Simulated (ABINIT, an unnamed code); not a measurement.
# Excitons of H4C (I-43m): kernels and approximations, part 3 of 3

Aim: the absorption spectrum of H4C (I-43m) with electron-hole interaction, and what each part of the kernel does.

ABINIT 10.8.3.22 (patched build) and the unnamed code; LDA and many-body steps on it, plane waves. Known limits of the many-body steps: not at the basis limit; bindings not settled in the k mesh.

So far. Step 13 (Empty states on the mesh, 6×6×6 mesh, 21 bands): On this mesh the gap is 7.428 eV.

**15. First band above the last**

Level of this step: Bethe-Salpeter equation on LDA with a scissors shift, plane waves, norm-conserving pseudopotentials (ABINIT).

Input file run.abi:

```
acell 3*1.0 Angstrom
rprim 
  -2.478924680900 2.478924680900 2.478924680900
  2.478924680900 -2.478924680900 2.478924680900
  2.478924680900 2.478924680900 -2.478924680900
ntypat 2
znucl 1 6
natom 5
typat 1 1 1 1 2
xred 
  0.000000000000 0.000000000000 0.746312870000
  0.746312870000 0.000000000000 0.000000000000
  0.000000000000 0.746312870000 0.000000000000
  0.253687130000 0.253687130000 0.253687130000
  0.000000000000 0.000000000000 0.000000000000
pp_dirpath "pseudos"
pseudos "H.upf, C.upf"
ecut 37
ngkpt 4 4 4
nshiftk 1
shiftk 0 0 0
kptopt 1
chksymbreak 0
istwfk *1
occopt 1
irdwfk 1
optdriver 99
bs_calctype 1
mbpt_sciss 4.325 eV
bs_loband 7
nband 6
bs_exchange_term 1
bs_coulomb_term 11
bs_coupling 0
bs_algorithm 1
bs_freq_mesh 0 15 0.1 eV
zcut 0.15 eV
ecuteps 3.6
ecutwfn 18.5
inclvkb 2
irdscr 1
indata_prefix "in"
outdata_prefix "out"
tmpdata_prefix "tmp"
```

Started as:

```sh
$ abinit run.abi > log
```

Numbers of over 12 decimals in the logs are rounded to 6 here.

The program printed:

```text
.Version 10.8.3.22 of ABINIT. v10.8.2 released Aug 2026.

 Symmetries : space group I-4 3 m (#217); Bravais cI (body-center cubic)
================================================================================
 Values of the parameters that define the memory need of the present run
     intxc =       0    ionmov =       0      iscf =       7    lmnmax =       4
     lnmax =       4     mgfft =      32  mpssoang =       2    mqgrid =    3001
     natom =       5  nloc_mem =       1    nspden =       1   nspinor =       1
    nsppol =       1      nsym =      24    n1xccc =    2501    ntypat =       2
    occopt =       1   xclevel =       1
-    mband =           6        mffmem =           1         mkmem =           8
       mpw =        1589          nfft =       32768          nkpt =           8
================================================================================
  Rough estimation (10% accuracy) of disk space for files :
================================================================================

--------------------------------------------------------------------------------
------------- Echo of variables that govern the present computation ------------
--------------------------------------------------------------------------------
 -outvars: echo values of preprocessed input variables --------
            acell      1.8897261259E+00  1.8897261259E+00  1.8897261259E+00 Bohr

     bs_algorithm           1
     bs_freq_mesh      0.00000000E+00  5.51239833E-01  3.67493222E-03 Hartree
        bs_loband           7
      chksymbreak           0
             ecut      1.85000000E+01 Hartree
          ecuteps      3.60000000E+00 Hartree
          ecutwfn      1.85000000E+01 Hartree
-          fftalg         112
           irdscr           1
[...]
8)     5.00000000E-01  5.00000000E-01  5.00000000E-01       0.01563

 Together with 24 symmetry operations and time-reversal symmetry
 yields    64 points in the full Brillouin Zone.

 vcoul_init : cutoff-mode = AUXILIARY_FUNCTION
 q-points for optical limit:   1
     1)      0.000010    0.000020    0.000030
 setmesh: FFT mesh size selected  =    20x   20x   20
          total number of points  =         8000

 ==== Fundamental parameters for the solution of the Bethe-Salpeter equation: ====
 Algorithm: Direct diagonalization.
 Dimension of the v, W matrices,  npweps  = 141
 Cutoff for the wavefunctions,    npwwfn  = 1553
 Number of k-points in the IBZ,   nkibz   = 8
 Highest empty band included,     nband   = 6
 === Spin UP ===
 Number of resonant transitions          0
 Lowest occupied state                   7
 Highest occupied state                  4
 Lowest unoccupied state                 5
 Highest unoccupied state                6
 Minimum frequency [eV]           Emin    =   0.00
 Maximum frequency [eV]           Emax    =  15.00
 Frequency step [eV]              dE      =   0.10
 Lorentzian broadening [eV]       eta     =   0.15
 RPA L0 with KS energies and KS wavefunctions
 Scissors operator energy [eV] =          4.33
 Local fields effects (v term) included
 Excitonic effects (W term) included
 Full W_GG' included
 W is read from an external SCR file
 Resonant-only calculation (Hermitian case)

 Calculating epsilon_Macro(q-->0,w), along the following directions:
 q = (  1.054380  0.000000  0.000000) [r.l.u.]
 q = (  0.000000  1.054380  0.000000) [r.l.u.]
 q = (  0.000000  0.000000  1.054380) [r.l.u.]
 q = ( -0.745560  0.745560  0.745560) [r.l.u.]
 q = (  0.745560 -0.745560  0.745560) [r.l.u.]
 q = (  0.745560  0.745560 -0.745560) [r.l.u.]
 Number of electrons calculated from density =    7.9980; Expected =    8.0000
 average of density, n =  0.019451
 r_s =    2.3067
 omega_plasma =   13.4531 [eV]

. Writing resonant excitonic Hamiltonian on file out_BSR; file size=   0.00 [Gb].

--- !ERROR
message: |
    Wrong number of transitions: my_hsize= 0

--- from the log ---
Wrong number of transitions: my_hsize= 0
```

The run stopped with an error.

The program's words: Wrong number of transitions: my_hsize= 0

The fault put into this input: a window without a filled band.

**16. The runs together**

| run | mesh | transitions | broadening (eV) | direct gap (eV) | lowest state (eV) | binding (eV) | mesh cell's term (eV) | tallest peak (eV) | height |
| --- | --- | --- | --- | --- | --- | --- | --- | --- | --- |
| excitons | 4×4×4 | 768 | 0.15 | 11.617 | 9.447 | 2.170 | 1.615 | 9.50 | 3.23 |
| triplet (no exchange term) | 4×4×4 | 384 | 0.15 | 11.617 | 9.308 | 2.309 | 1.615 | - | - |
| beyond Tamm-Dancoff | 4×4×4 | 384 | 0.15 | 11.617 | 9.480 | 2.137 | 1.615 | 9.50 | 2.70 |
| RPA with local fields (no direct term) | 4×4×4 | 768 | 0.15 | 11.617 | - | - | - | 17.20 | 3.32 |
| model screening | 4×4×4 | 768 | 0.15 | 11.617 | - | - | 1.544 | 9.60 | 3.43 |
| shifted k mesh (4×4×4) | 4×4×4 | 576 | 0.15 | 11.916 | - | - | 1.544 | 9.50 | 4.83 |
| denser, shifted k mesh (6×6×6) | 6×6×6 | 2592 | 0.15 | 11.753 | - | - | 1.030 | 9.50 | 5.18 |

**17. What came out**

| Item | Value |
| --- | --- |
| excitons | lowest state 9.447 eV (not settled in the k mesh) |
| triplet (no exchange term) | lowest state 9.308 eV (not settled in the k mesh) |
| beyond Tamm-Dancoff | lowest state 9.480 eV (not settled in the k mesh) |
| RPA with local fields (no direct term) | tallest peak 17.2 eV |
| model screening | tallest peak 9.6 eV |
| shifted k mesh (4×4×4) | tallest peak 9.5 eV |
| denser, shifted k mesh (6×6×6) | tallest peak 9.5 eV |

On the 4×4×4 mesh the lowest exciton lies at 9.447 eV, 2.170 eV below the direct gap; one cell of the mesh carries a screened Coulomb term of 1.61 eV, so this binding is not shown settled. Triplet (no exchange term), against «excitons (4×4×4)»: the lowest state moves by −0.139 eV (keys changed: nband, bs_exchange_term and bs_freq_mesh). Triplets are dark. Beyond Tamm-Dancoff, against «excitons (4×4×4)»: the lowest state moves by +0.033 eV (keys changed: nband, bs_coupling and bs_freq_mesh). RPA with local fields (no direct term), against «excitons (4×4×4)»: the tallest peak goes from 9.50 eV to 17.20 eV (keys changed: bs_coulomb_term, bs_algorithm, bs_haydock_niter and bs_haydock_tol). Model screening, against «excitons (4×4×4)»: the tallest peak goes from 9.50 eV to 9.60 eV (keys changed: bs_coulomb_term, bs_algorithm, irdscr, mdf_epsinf, irdden, bs_haydock_niter and bs_haydock_tol). Shifted k mesh (4×4×4), against «model screening (4×4×4)»: the tallest peak goes from 9.60 eV to 9.50 eV (keys changed: shiftk, kptopt, nband and ecuteps). Denser, shifted k mesh (6×6×6), against «shifted k mesh (4×4×4)»: the tallest peak stays (keys changed: ngkpt, nband and the band window). For «beyond Tamm-Dancoff» the program prints the energy to 0.01 eV alone, so further digits and smaller shifts mean nothing. A rigid shift treats all transitions alike. In the G0W0 table the openings from the upper filled bands to the empty bands at the same k run from +4.32 to +5.19 eV (median +5.19), where the shift is +4.33 eV, so peaks stand off by such differences. Lines within a few meV of each other can be one level split by numerical noise, or distinct levels. Screening is static and electronic alone, and only transitions inside the band window count.

[Paths, hosts, dates, memory and timing lines, banners, echoed tables and standing remarks are left out of the program output.]

[Logs are printed without paths, hosts, clocks, repeated set-up lines and the standing remarks that a program may print on its own settings, such as how far it seeks lower states.]

[Runs of the session that timed out or met a known fault of the program may be left out.]

[Hosts, paths, dates, database ids (printed as entryN), source tags and the programs' standing remarks are cut or masked in the printed files.]

[G0W0 gaps are taken among the corrected bands and points alone; a level outside them can change the order at an edge.]

[Where the unnamed code stands beside ABINIT at settings called matched, ABINIT's density can come from a denser mesh and the files from another edition; pairs whose starting gaps differed by over 0.03 eV were left out, so agreement reads better than it is.]
